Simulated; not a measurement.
**Effective band structure of Be5Pt with a Be vacancy**

How much of the parent's band structure survives the defect in Be5Pt with a Be vacancy? Spin–orbit coupling is left out of the bands throughout.

Method: DFT, PBEsol, plane-wave PAW, default files, scalar-relativistic.

### 1. The host crystal

Symmetry: F-43m, No. 216, cubic system. The conventional cell has a = 5.963 Å, b = 5.963 Å, c = 5.963 Å, α = 90.00°, β = 90.00°, γ = 90.00°. Nearest to Pt lie 16 Be at 2.47 to 2.58 Å. Be has 9 Be at 2.10 to 2.47 Å and 3 Pt at 2.47 Å nearest. Nearest to Be lie 12 Be at 2.47 Å and 4 Pt at 2.58 Å. Farther neighbours are not listed.

### 2. The host crystal

The perfect host is the reference for the supercell.

input.yaml reads:

```yaml
crystal:
  lattice:
    - [0.0, 2.98130207, 2.98130207]
    - [2.98130207, 0.0, 2.98130207]
    - [2.98130207, 2.98130207, 0.0]
  atoms:
    - { symbol: Pt, position: [0.0, 0.0, 0.0] }
    - { symbol: Be, position: [0.3757373767, 0.87278787, 0.3757373767] }
    - { symbol: Be, position: [0.3757373767, 0.3757373767, 0.87278787] }
    - { symbol: Be, position: [0.87278787, 0.3757373767, 0.3757373767] }
    - { symbol: Be, position: [0.3757373767, 0.3757373767, 0.3757373767] }
    - { symbol: Be, position: [0.75, 0.75, 0.75] }
kpoints:
  mp_grid: { grid: [8, 8, 8] }
scf:
  occupations: { method: fermi_dirac, width: 0.05 }
  n_extra_bands: 4
hamiltonian:
  xc: pbesol
  pseudopotentials: { kind: paw }
output:
  forces: true
  stress: true
```

Launch:

```console
$ dft run input.yaml --threads 2 --pin off --max-ram 6144MiB --backend cpu --events-out ev --progress --plain --runs-dir out
```

Numbers of over 12 decimals in the logs are rounded to 6 here.

Log:

```text
scf.n_extra_bands = 4 over 14 filled bands (N_el = 28.0): the run solves 18 bands
Engine: dft, aarch64-unknown-linux-gnu
Pseudopotentials: kind: paw
Pseudopotential: Pt, paw, valence charge 18, recommended cutoff 420 eV (normal), Pt.paw
Pseudopotential: Be, paw, valence charge 2, recommended cutoff 420 eV (normal), Be.paw
Functional definition: PBEsol
  exchange = pbesol_x
  correlation = pbesol_c
Crystal: 6 atoms, lattice volume = 52.997 Å³
Basis set: ecut = 420 eV, 1037 PW (Γ), exchange–correlation on 60×60×60 points (8 copies of the dense FFT grid, shifted against one another)
Bands: 18, of which v1, the nominal top of the filled ones, is band 14 counted from 1 (13 counted from 0)
Symmetry: 24 space group operations
Space group: F-43m (ITA 216), of the structure as read, at distance tolerance 3.8e-5 Å
k-points: 29 of 512 (time reversal used)
Non-local potential: Pt, projectors of the file, l = 0: 3, l = 1: 2, l = 2: 2, l = 3: 1
Non-local potential: Be, projectors of the file, l = 0: 2, l = 1: 2, l = 2: 1
PAW form: soft (Blöchl's): semilocal exchange-correlation on the pseudo side does not see the compensation charge
PAW frozen core: Pt, regenerated for the run's functional, and the local potential with it (the file was generated under x = pbe(κ = 0.804, μ = 0.219515), c = pbe(β = 0.066725))
PAW frozen core: Be, regenerated for the run's functional, and the local potential with it (the file was generated under x = pbe(κ = 0.804, μ = 0.219515), c = pbe(β = 0.066725))
PAW one-centre angular grid: Pt, 590 points (default); XC on 64 Gauss nodes
PAW one-centre angular grid: Be, 110 points (default); XC on 64 Gauss nodes
Initial density: superposition of atomic densities (neutral atoms: chi_scale 0, normalization atom), corrected by the library's trained network
Initial wavefunctions: pseudopotential atomic-orbital guess
Functional: x = pbesol(κ = 0.804, μ = 0.123457), c = pbesol(β = 0.046)
SCF iter   1: F=—  HF=-12838.441405 eV  |F-HF|=—  |Δ(HF+E_count)|=         —  Δρ=9.35e-3  dr2=4.80e-2  ethr=1.77e-3  ⟨swp⟩=5.8  Hψ=2663  notcnv=0
preconditioner: auto → none  [insulator: Δε(μ)=0.232 eV  Ē_g=8.604 eV  σ=0.050 eV  W_gap=0.82  n_scr=14 (ndim 8)  ℏωp=22.8 eV  f_vac=0.000  D(μ)=0.19/eV (n_scr^D=0)  ε∞_Penn≈8.0]
SCF iter   2: F=—  HF=-12838.427504 eV  |F-HF|=—  |Δ(HF+E_count)|=   1.39e-2  Δρ=2.29e-3  dr2=2.04e-3  ethr=1.71e-4  ⟨swp⟩=2.9  Hψ=1209  notcnv=0
SCF iter   3: F=—  HF=-12838.426738 eV  |F-HF|=—  |Δ(HF+E_count)|=   7.65e-4  Δρ=7.25e-4  dr2=1.69e-4  ethr=7.29e-6  ⟨swp⟩=1.6  Hψ=692  notcnv=0
SCF iter   4: F=—  HF=-12838.426672 eV  |F-HF|=—  |Δ(HF+E_count)|=   6.64e-5  Δρ=6.85e-5  dr2=1.81e-6  ethr=6.03e-7  ⟨swp⟩=2.0  Hψ=763  notcnv=0
SCF iter   5: F=—  HF=-12838.426663 eV  |F-HF|=—  |Δ(HF+E_count)|=   9.31e-6  Δρ=1.46e-5  dr2=1.12e-7  ethr=6.45e-9  ⟨swp⟩=2.7  Hψ=909  notcnv=0
SCF iter   6: F=-12838.426663 eV  HF=-12838.426663 eV  |F-HF|=1.62e-9  |Δ(HF+E_count)|=   4.07e-8  Δρ=3.20e-6  dr2=2.90e-9  ethr=3.57e-10  ⟨swp⟩=4.0  Hψ=1566  notcnv=0
SCF 1 converged in 6 iterations: F = -12838.426663 eV  dr2 = 2.90e-9
  greatest PAW one-centre occupation: 1.000 electrons in one spin orbital (limit 2), on the Pt atom at site 0 (counted from 0), in its partial waves of l = 0
SCF converged after 6 iterations
Free energy (F): -12838.426663 eV
Harris-Foulkes:  -12838.426663 eV  (|F-HF|=1.62e-9)
Internal energy: -12838.423654 eV  (E = F + TS)
E sigma→0 (E₀):  -12838.425158 eV
Entropy (-TS):   -0.003009 eV (-0.501 meV/atom)
Fermi energy:    12.946923 eV
--- Per-component energies (eV) ---
  E_band       = -263.838380
  E_kinetic    = 743.496246
  E_local      = -2498.222625  (includes V_loc(G=0)·N_el)
  E_nonlocal   = 220.873864
  E_hartree    = 988.343728
  E_xc         = -361.348493
  E_vxc        = -410.221197  (∫ρ·V_xc dr)
  E_paw        = -9601.254752  (= ΣΔE_a)
  E_vpaw       = -296.453366  (= ΣTr[D̂ρ^β])
  E_aug_tail   = 0.000167  (compensation charges beyond the density's cutoff)
  E_ewald      = -2330.646426
  E_core_change = 0.334638  (= ΣΔE_core)
  E_smearing   = -0.003009  (= −TS)
  E_closure    = -0.000000  (closes the sum)
  Σ components = -12838.426663   (vs F -12838.426663, Δ=0.00e0)
--- Forces (eV/Å), atoms counted from 1 ---
  atom   1  Pt     0.00000000    -0.00000000     0.00000000
  atom   2  Be     0.05078417    -0.05078417     0.05078417
  atom   3  Be     0.05078417     0.05078417    -0.05078417
  atom   4  Be    -0.05078417     0.05078417     0.05078417
  atom   5  Be    -0.05078417    -0.05078417    -0.05078417
  atom   6  Be     0.00000000     0.00000000    -0.00000000
  max |Σ_I F_I| component: 2.53e-17 eV/Å
--- Stress (GPa, compression-positive) ---
       -1.933983      -0.000000      -0.000000
        0.000000      -1.933983       0.000000
       -0.000000       0.000000      -1.933983
  P = ⅓ Tr σ = -1.9340 GPa (-19.340 kbar)
```

The job ended after 1.4 s (2 threads of Arm Neoverse V1, shared host; peak memory 0.32 GiB; 2.5 s of CPU time).

Numbers from this step:

- free energy: -12838.4267 eV
- energy at zero smearing: -12838.4252 eV
- smearing term TS: 0.003009 eV
- Fermi energy: 12.95 eV
- gap by band count: 0.1579 eV
- symmetry operations: 24
- pressure: -1.934 GPa

At -1.9 GPa the cell is away from the equilibrium volume of this level: left free, it would shrink.

### 3. Relaxing the atoms

System of this step: Be19Pt4. The cell holds 23 atoms: 4 Pt and 19 Be. Cell: a = 5.963 Å, b = 5.963 Å, c = 5.963 Å, α = 90.0°, β = 90.0°, γ = 90.0°. It derives from Be5Pt. How the cell was made: vacancy; removed: Be. Nearest the centre at fractional (0.876, 0.624, 0.124): Be11 at 2.10 Å, Be18 at 2.10 Å, Be7 at 2.10 Å, Be8 at 2.12 Å, Be17 at 2.12 Å, Be9 at 2.12 Å, Be22 at 2.47 Å, Be20 at 2.47 Å.

Atoms near a foreign or missing neighbour move off the ideal sites, so they are relaxed first.

input.yaml reads:

```yaml
crystal:
  lattice:
    - [5.96260414, 0.0, 0.0]
    - [0.0, 5.96260414, 0.0]
    - [0.0, 0.0, 5.96260414]
  atoms:
    - { symbol: Pt, position: [0.0, 0.0, 0.0] }
    - { symbol: Pt, position: [0.5, 0.5, 0.0] }
    - { symbol: Pt, position: [0.5, 0.0, 0.5] }
    - { symbol: Pt, position: [0.0, 0.5, 0.5] }
    - { symbol: Be, position: [0.6242626234, 0.3757373767, 0.6242626234] }
    - { symbol: Be, position: [0.1242626234, 0.8757373767, 0.6242626234] }
    - { symbol: Be, position: [0.1242626234, 0.3757373767, 0.1242626234] }
    - { symbol: Be, position: [0.6242626234, 0.8757373767, 0.1242626234] }
    - { symbol: Be, position: [0.6242626234, 0.6242626234, 0.3757373767] }
    - { symbol: Be, position: [0.1242626234, 0.1242626234, 0.3757373767] }
    - { symbol: Be, position: [0.1242626234, 0.6242626234, 0.8757373767] }
    - { symbol: Be, position: [0.6242626234, 0.1242626234, 0.8757373767] }
    - { symbol: Be, position: [0.3757373767, 0.6242626234, 0.6242626234] }
    - { symbol: Be, position: [0.8757373767, 0.1242626234, 0.6242626234] }
    - { symbol: Be, position: [0.3757373767, 0.1242626234, 0.1242626234] }
    - { symbol: Be, position: [0.3757373767, 0.3757373767, 0.3757373767] }
    - { symbol: Be, position: [0.8757373767, 0.8757373767, 0.3757373767] }
    - { symbol: Be, position: [0.8757373767, 0.3757373767, 0.8757373767] }
    - { symbol: Be, position: [0.3757373767, 0.8757373767, 0.8757373767] }
    - { symbol: Be, position: [0.75, 0.75, 0.75] }
    - { symbol: Be, position: [0.25, 0.25, 0.75] }
    - { symbol: Be, position: [0.25, 0.75, 0.25] }
    - { symbol: Be, position: [0.75, 0.25, 0.25] }
kpoints:
  mp_grid: { grid: [6, 6, 6] }
scf:
  occupations: { method: fermi_dirac, width: 0.05 }
  n_extra_bands: 24
hamiltonian:
  xc: pbesol
  pseudopotentials: { kind: paw }
output:
  forces: true
relax:
  f_tol: 0.04
  max_steps: 40
```

Log:

```text
[...]
Crystal: 23 atoms, lattice volume = 211.986 Å³
Basis set: ecut = 420 eV, 4139 PW (Γ), exchange–correlation on 80×80×80 points (8 copies of the dense FFT grid, shifted against one another)
Bands: 79, of which v1, the nominal top of the filled ones, is band 55 counted from 1 (54 counted from 0)
Symmetry: 6 space group operations
[...]
k-points: 32 of 216 (time reversal used)
[...]
SCF iter   1: F=—  HF=-51261.405902 eV  |F-HF|=—  |Δ(HF+E_count)|=         —  Δρ=6.72e-3  dr2=1.12e-1  ethr=1.77e-3  ⟨swp⟩=8.9  Hψ=13582  notcnv=0  defer=359
[...]
SCF iter   6: F=-51261.374236 eV  HF=-51261.374237 eV  |F-HF|=4.01e-7  |Δ(HF+E_count)|=   2.01e-6  Δρ=1.16e-5  dr2=5.12e-7  ethr=9.27e-9  ⟨swp⟩=1.9  Hψ=6743  notcnv=0
SCF 1 converged in 6 iterations: F = -51261.374236 eV  dr2 = 5.12e-7
[...]
relax step   1: F+E_penalty+E_count = -51261.37423618 eV  Δ(F+E_penalty+E_count) = +0.000e0 eV  max|allowed force component| = 4.330e-1 eV/Å  Δτ_max = 0.0000 Å  (6 SCF iters, dr2 threshold 4.00e-5 eV, accepted)
[...]
iter 1 solved again at ethr=1.40e-4 eV; its pass at ethr=3.10e-3 eV (dr2=1.54e-1 eV) is discarded
[...]
SCF iter   6: F=-51261.515021 eV  HF=-51261.515022 eV  |F-HF|=3.44e-7  |Δ(HF+E_count)|=   1.95e-6  Δρ=1.34e-5  dr2=5.81e-7  ethr=8.98e-9  ⟨swp⟩=2.6  Hψ=6793  notcnv=0
SCF 2 converged in 6 iterations: F = -51261.515021 eV  dr2 = 5.81e-7
relax step   2: F+E_penalty+E_count = -51261.51502126 eV  Δ(F+E_penalty+E_count) = -1.408e-1 eV  max|allowed force component| = 1.627e-1 eV/Å  Δτ_max = 0.0665 Å  (6 SCF iters, dr2 threshold 1.17e-5 eV, accepted)
SCF iter   1: F=—  HF=-51261.556395 eV  |F-HF|=—  |Δ(HF+E_count)|=         —  Δρ=3.07e-3  dr2=4.71e-2  ethr=5.29e-4  ⟨swp⟩=3.6  Hψ=4911  notcnv=0  defer=543
[...]
SCF iter   6: F=-51261.541912 eV  HF=-51261.541912 eV  |F-HF|=2.37e-7  |Δ(HF+E_count)|=   9.53e-7  Δρ=8.14e-6  dr2=3.56e-7  ethr=1.50e-9  ⟨swp⟩=4.0  Hψ=7280  notcnv=0
SCF 3 converged in 6 iterations: F = -51261.541912 eV  dr2 = 3.56e-7
[...]
relax step   3: F+E_penalty+E_count = -51261.54191201 eV  Δ(F+E_penalty+E_count) = -2.689e-2 eV  max|allowed force component| = 3.213e-2 eV/Å  Δτ_max = 0.0409 Å  (6 SCF iters, dr2 threshold 1.65e-6 eV, accepted)
[...]
SCF iter   6: F=-51261.541912 eV  HF=-51261.541912 eV  |F-HF|=2.18e-11  |Δ(HF+E_count)|=  7.28e-12  Δρ=3.97e-8  dr2=5.22e-12  ethr=1.00e-12  ⟨swp⟩=1.0  Hψ=4641  notcnv=0
SCF 4 converged in 6 iterations: F = -51261.541912 eV  dr2 = 5.22e-12
[...]
relax step   4: F+E_penalty+E_count = -51261.54191217 eV  Δ(F+E_penalty+E_count) = -1.664e-7 eV  max|allowed force component| = 3.225e-2 eV/Å  Δτ_max = 0.0000 Å  (6 SCF iters, accepted)
SCF converged after 6 iterations
Free energy (F): -51261.541912 eV
[...]
Internal energy: -51261.508607 eV  (E = F + TS)
E sigma→0 (E₀):  -51261.525259 eV
Entropy (-TS):   -0.033306 eV (-1.448 meV/atom)
Fermi energy:    11.871973 eV
[...]
--- Forces (eV/Å), atoms counted from 1 ---
  atom   1  Pt     0.01560601    -0.01628982    -0.01560601
  atom   2  Pt     0.01628982    -0.01560601    -0.01560601
  atom   3  Pt    -0.02488097     0.02488097     0.02488097
  atom   4  Pt     0.01560601    -0.01560601    -0.01628982
  atom   5  Be    -0.00213509    -0.01279943    -0.00992782
  atom   6  Be     0.01279943     0.00213509    -0.00992782
  atom   7  Be    -0.01789461     0.01789461     0.03225425
  atom   8  Be    -0.00333138     0.00333138    -0.00269136
  atom   9  Be    -0.00333138    -0.00269136     0.00333138
  atom  10  Be     0.01279943    -0.00992782     0.00213509
  atom  11  Be    -0.01789461     0.03225425     0.01789461
  atom  12  Be    -0.00213509    -0.00992782    -0.01279943
  atom  13  Be    -0.00643770    -0.01443200     0.00643770
  atom  14  Be     0.01443200     0.00643770     0.00643770
  atom  15  Be    -0.00643770     0.00643770    -0.01443200
  atom  16  Be     0.00992782    -0.01279943     0.00213509
  atom  17  Be     0.00269136     0.00333138     0.00333138
  atom  18  Be    -0.03225425     0.01789461     0.01789461
  atom  19  Be     0.00992782     0.00213509    -0.01279943
  atom  20  Be    -0.00256088     0.00256088    -0.00530793
  atom  21  Be     0.00646669    -0.00646669    -0.00646669
  atom  22  Be     0.00530793     0.00256088     0.00256088
  atom  23  Be    -0.00256088    -0.00530793     0.00256088
  max |Σ_I F_I| component: 2.04e-7 eV/Å
--- Relaxed structure (4 steps of the walk, 4 accepted, 0 SCFs on fresh bases) ---
  F+E_penalty+E_count = -51261.54191217 eV   max|allowed force component| = 3.225e-2 eV/Å
  atoms:
    - { symbol: Pt, position: [0.000722144, 0.00884815, -0.000722144] }
    - { symbol: Pt, position: [0.491152, 0.499278, -0.000722144] }
    - { symbol: Pt, position: [0.504538, -0.00453818, 0.495462] }
    - { symbol: Pt, position: [0.000722144, 0.499278, 0.508848] }
    - { symbol: Be, position: [0.624542, 0.375121, 0.624691] }
    - { symbol: Be, position: [0.124879, 0.875458, 0.624691] }
    - { symbol: Be, position: [0.114996, 0.385004, 0.133243] }
    - { symbol: Be, position: [0.635253, 0.864747, 0.115142] }
    - { symbol: Be, position: [0.635253, 0.615142, 0.364747] }
    - { symbol: Be, position: [0.124879, 0.124691, 0.375458] }
    - { symbol: Be, position: [0.114996, 0.633243, 0.885004] }
    - { symbol: Be, position: [0.624542, 0.124691, 0.875121] }
    - { symbol: Be, position: [0.375463, 0.624592, 0.624537] }
    - { symbol: Be, position: [0.875408, 0.124537, 0.624537] }
    - { symbol: Be, position: [0.375463, 0.124537, 0.124592] }
    - { symbol: Be, position: [0.375309, 0.375121, 0.375458] }
    - { symbol: Be, position: [0.884858, 0.864747, 0.364747] }
    - { symbol: Be, position: [0.866757, 0.385004, 0.885004] }
    - { symbol: Be, position: [0.375309, 0.875458, 0.875121] }
    - { symbol: Be, position: [0.748896, 0.751104, 0.746818] }
    - { symbol: Be, position: [0.248248, 0.251752, 0.751752] }
    - { symbol: Be, position: [0.253182, 0.751104, 0.251104] }
    - { symbol: Be, position: [0.748896, 0.246818, 0.251104] }
```

The job ended after 74 s (2 threads; peak memory 0.71 GiB).

Step by step:

```csv
step,energy less that of the first step (eV),largest force component (eV/Å)
1,0.0000,0.4330
2,-0.1408,0.1627
3,-0.1677,0.0321
4,-0.1677,0.0323
```

The run keeps the 6 symmetry operations that it works with, so distortions that break them were not tested.

The atoms that moved most (Å):

```csv
atom,dx,dy,dz,length
Be17,0.054,-0.066,-0.066,0.107
Be9,0.066,-0.054,-0.066,0.107
Be8,0.066,-0.066,-0.054,0.107
Be7,-0.055,0.055,0.054,0.095
Be11,-0.055,0.054,0.055,0.095
Be18,-0.054,0.055,0.055,0.095
Pt4,0.004,-0.004,0.053,0.053
Pt1,0.004,0.053,-0.004,0.053
```

Final coordinates:

```cif
data_structure
_symmetry_space_group_name_H-M 'P 1'
_symmetry_Int_Tables_number 1
_cell_length_a 5.9626
_cell_length_b 5.9626
_cell_length_c 5.9626
_cell_angle_alpha 90.000
_cell_angle_beta 90.000
_cell_angle_gamma 90.000
_cell_volume 211.99
loop_
_atom_site_label
_atom_site_type_symbol
_atom_site_fract_x
_atom_site_fract_y
_atom_site_fract_z
_atom_site_occupancy
Pt1 Pt 0.00072 0.00885 0.99928 1
Pt2 Pt 0.49115 0.49928 0.99928 1
Pt3 Pt 0.50454 0.99546 0.49546 1
Pt4 Pt 0.00072 0.49928 0.50885 1
Be5 Be 0.62454 0.37512 0.62469 1
Be6 Be 0.12488 0.87546 0.62469 1
Be7 Be 0.11500 0.38500 0.13324 1
Be8 Be 0.63525 0.86475 0.11514 1
Be9 Be 0.63525 0.61514 0.36475 1
Be10 Be 0.12488 0.12469 0.37546 1
Be11 Be 0.11500 0.63324 0.88500 1
Be12 Be 0.62454 0.12469 0.87512 1
Be13 Be 0.37546 0.62459 0.62454 1
Be14 Be 0.87541 0.12454 0.62454 1
Be15 Be 0.37546 0.12454 0.12459 1
Be16 Be 0.37531 0.37512 0.37546 1
Be17 Be 0.88486 0.86475 0.36475 1
Be18 Be 0.86676 0.38500 0.88500 1
Be19 Be 0.37531 0.87546 0.87512 1
Be20 Be 0.74890 0.75110 0.74682 1
Be21 Be 0.24825 0.25175 0.75175 1
Be22 Be 0.25318 0.75110 0.25110 1
Be23 Be 0.74890 0.24682 0.25110 1
```

This step gave:

```
free energy             : -51261.5419 eV
energy at zero smearing : -51261.5253 eV
smearing term TS        : 0.03331 eV
Fermi energy            : 11.87 eV
symmetry operations     : 6
```

The relaxation ends 7.3 meV an atom lower, with a largest force component of 0.032 eV/Å.

[end of part 1 of 3]

[Logs are printed without paths, hosts, clocks, repeated set-up lines and the standing remarks that a program may print on its own settings, such as how far it seeks lower states.]

[Hosts, paths, dates, database ids (printed as entryN), source tags and the programs' standing remarks are cut or masked in the printed files.]

[Maps of the electrostatic potential energy from the program leave out the sawtooth potential of an applied field or a dipole correction, so their vacuum need not be flat; work functions include it.]
